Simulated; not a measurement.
# AlH3 (Fd-3m): Al_H, q = +2, part 2 of 2

How does the lattice of AlH3 (Fd-3m) respond to Al_H at charge +2, and which states lie at the filling edge? The model is a cell of 64 host atoms with 1 H taken out and 1 Al put in.

Plane-wave PAW DFT, PBEsol; relaxation and single points of a defect supercell at fixed charge in a uniform background.

So far: Set-up; Relaxation, PBEsol.

## (3) Single point on the relaxed structure

Level of this step: plane-wave PAW DFT, PBEsol; single point of a charged defect supercell on the structure relaxed with PBEsol.

The relaxed structure is kept and the sampling changed to a 2×2×2 shifted mesh. This run also reports how far each state near the gap is spread.

The sampling is now a 2×2×2 shifted mesh.

Contents of qp2.point/input.yaml:

```yaml
crystal:
  checkpoint: "../qp2.relax.run"
  host: checkpoint
total_charge: 2
basis:
  ecutwfc: 420
  xc_grid: 2
hamiltonian:
  xc: pbesol
kpoints:
  mp_grid: { grid: [2, 2, 2], shift: [0.5, 0.5, 0.5] }
scf:
  occupations: { method: fermi_dirac, width: 0.01 }
  max_iter: 80
output:
  forces: true
  eigenvalues: true
  charged_corrections:
    epsilon: 3.61
    static_epsilon: 7.73
    defect_position: [0.5, 0.696701, 0.5]
  eigenstates: { localisation: true }
  populations: true
checkpoint:
  read: "../qp2.relax.run"
  write: "../qp2.point.run"
  compress: false
  write_wavefunctions: false
  write_every: 100000
```

Launch:

```bash
> dft run input.yaml --threads 4 --pin off --max-ram 7536MiB --backend cpu --events-out ev --progress --plain --runs-dir out
```

Numbers of over 12 decimals in the logs are rounded to 6 here.

What it wrote:

```text
[...]
crystal.checkpoint: the structure is that of <dir>, a `relax` run, at its step 24: its result, under pbesol at a charge of 2 e; 64 atoms read, 0 with a starting moment; crystal.structure_sha256 for this input is
[...]
Crystal: 64 atoms, lattice volume = 734.122 Å³
Basis set: ecut = 420 eV, 14363 PW (Γ), exchange–correlation on 128×128×128 points (8 copies of the dense FFT grid, shifted against one another)
Bands: 112, of which v1, the nominal top of the filled ones, is band 48 counted from 1 (47 counted from 0)
Symmetry: 1 space group operations
[...]
k-points: 4 of 8 (time reversal used)
[...]
iter 1 solved again at ethr=4.01e-6 eV; its pass at ethr=3.10e-3 eV (dr2=3.85e-3 eV) is discarded
[...]
SCF iter   5: F=-9653.195461 eV  HF=-9653.195461 eV  |F-HF|=6.41e-8  |Δ(HF+E_count)|=   9.58e-8  Δρ=2.25e-6  dr2=9.05e-8  ethr=1.04e-10  ⟨swp⟩=8.5  Hψ=2236  notcnv=0
SCF 1 converged in 5 iterations: F = -9653.195461 eV  dr2 = 9.05e-8
[...]
SCF converged after 5 iterations
Free energy (F): -9653.195461 eV
[...]
Internal energy: -9653.195461 eV  (E = F + TS)
E sigma→0 (E₀):  -9653.195461 eV
Fermi energy:    1.304567 eV
[...]
--- Forces (eV/Å), atoms counted from 1 ---
  atom   1  Al     0.00373814     0.00708176     0.00814289
  atom   2  Al     0.01359880    -0.01251708    -0.00394901
  [... 3 atoms left out ...]
  atom   6  Al    -0.02891813    -0.02170897    -0.01872134
  [... 9 atoms left out ...]
  atom  16  Al    -0.02000121     0.00528940    -0.01006443
  [... 7 atoms left out ...]
  atom  24  H      0.01225598     0.01349909    -0.01232899
  [... 7 atoms left out ...]
  atom  32  Al     0.00758077     0.01370901     0.03349011
  [... 1 atom left out ...]
  atom  34  H     -0.00579272     0.00834667     0.02055677
  [... 5 atoms left out ...]
  atom  40  H     -0.00200454     0.01589811     0.01593447
  [... 1 atom left out ...]
  atom  42  H     -0.00505027     0.00171849    -0.00346140
  [... 5 atoms left out ...]
  atom  48  H     -0.02773552    -0.02645321     0.01419840
  [... 9 atoms left out ...]
  atom  58  H      0.00171025     0.01823314    -0.01373351
  [... 5 atoms left out ...]
  atom  64  H      0.02293340    -0.02555644    -0.02150849
  max |Σ_I F_I| component: 8.12e-5 eV/Å
--- Charged-cell corrections in eV (Makov–Payne, q = +2.000 e, ε = 3.610 of the electrons, 7.730 with the ions) ---
[...]
E_corr1          = +2.509132  (monopole, q²α_M/2εL)
  F Makov-Payne    = n/a  (the rows are of the electrons' constant alone; dft place-levels tells what screens the charge)
[...]
--- Band table (eV) ---
[...]
[... further k-points left out ...]
--- Löwdin populations: 64 sites ---
  site symbol       q [e]
     0     Al      2.2638
     1     Al      2.2396
  [... 3 atoms left out ...]
     5     Al      2.2492
  [... 9 atoms left out ...]
    15     Al      2.2631
  [... 7 atoms left out ...]
    23      H      1.1957
  [... 7 atoms left out ...]
    31     Al      2.6015
  [... 1 atom left out ...]
    33      H      1.1878
  [... 5 atoms left out ...]
    39      H      1.1907
  [... 1 atom left out ...]
    41      H      1.1603
  [... 5 atoms left out ...]
    47      H      1.1841
  [... 9 atoms left out ...]
    57      H      1.1607
  [... 5 atoms left out ...]
    63      H      1.1667
  spilling = 0.013987 (of n_electrons = 96.000000)
```

The job ended after 19 s (4 threads of Arm Neoverse V1, shared host; peak memory 1.7 GiB; 69 s of CPU time).

Under PBEsol at a 2×2×2 shifted mesh the largest force component on this structure is 0.03 eV/Å.

From eigenstates.tsv, first k-point; energies on the run's zero. The participation number counts the atoms that a state is spread over, of 64; bands count from 0.

```csv
spin,band,energy (eV),occupation,participation,largest share on,share
both,42,-1.205,2.00,36.8,H30,0.07
both,43,-1.012,2.00,39.1,H45,0.06
both,44,-0.868,2.00,37.8,H48,0.06
both,45,-0.619,2.00,31.9,H55,0.07
both,46,-0.400,2.00,38.6,H18,0.05
both,47,-0.007,2.00,4.8,Al32,0.45
both,48,2.599,0.00,29.4,Al32,0.07
both,49,3.219,0.00,42.5,Al13,0.06
both,50,3.358,0.00,37.4,Al32,0.10
both,51,3.377,0.00,50.6,Al32,0.04
both,52,3.610,0.00,33.4,Al32,0.10
```

Under PBEsol at the first k-point of a 2×2×2 shifted mesh, the highest filled state is spread over 5 of 64 atoms, and the lowest empty one, 2.61 eV above it, is spread over 29 of 64 atoms.

Valence electrons by atom (Löwdin), nearest atoms first, with the excess over far atoms of the same element, which can also hold differences between inequivalent host sites (the log counts sites from 0):

```csv
atom,distance from the centre (Å),electrons,excess
H40,1.81,1.191,0.002
Al16,1.95,2.263,-0.006
Al6,1.99,2.249,-0.019
H34,2.05,1.188,-0.001
H58,2.11,1.161,-0.028
H64,2.21,1.167,-0.022
Al32,2.21,2.602,0.333
H42,2.25,1.160,-0.028
```

## (4) Outcome

| Property | Result |
| --- | --- |
| charge | +2 |
| total moment | none, the run has no spin polarisation |
| energy gained in the first finished relaxation of this state as set up | 16.45 eV, from the randomly displaced start |
| largest displacement from the ideal sites | 2.22 Å |
| neighbours of Al32 | H 1.92, H 1.95, H 2.02, H 2.37, H 2.61, Al 2.82 Å |
| move of Al32 off its site | 2.22 Å |
| highest filled state at the first k-point | spread over 5 of 64 atoms |
| lowest empty state at the first k-point | 2.61 eV above it, spread over 29 of 64 atoms |

In words: At charge +2 the cell relaxes by 16.45 eV from its start (a figure that depends in part on that start) in its first finished relaxation; after the last one (PBEsol) atoms stand up to 2.22 Å from the ideal sites; at the first k-point the highest filled state is spread over 5 of 64 atoms and the lowest empty one lies 2.61 eV above it. The energy fell by 16.451 eV from the randomly displaced start; against the sites as typed, Al32 ends farthest off, by 2.22 Å, once the mean shift is taken out. Al32 ends 2.21 Å from where it was put, so the defect's name tells the start alone. Atoms in the farther half of the cell moved by 0.12 Å (median): the host may distort by itself, the coarse k-points may move its atoms, or the cell is too small for the defect's strain, so these moves and energies may not be those of an isolated defect. Keep in mind: PBEsol makes the gap too small and tends to spread out bound carriers.

[Logs are printed without paths, hosts, clocks, repeated set-up lines and the standing remarks that a program may print on its own settings, such as how far it seeks lower states.]

[Hosts, paths, dates, database ids (printed as entryN), source tags and the programs' standing remarks are cut or masked in the printed files.]

[A defect's name tells the site on which it was built; relaxed atoms can leave that site.]

[For some hosts the program warned that the k-mesh of the response run may be too coarse for force constants and the static dielectric constant; such warnings are not shown here.]
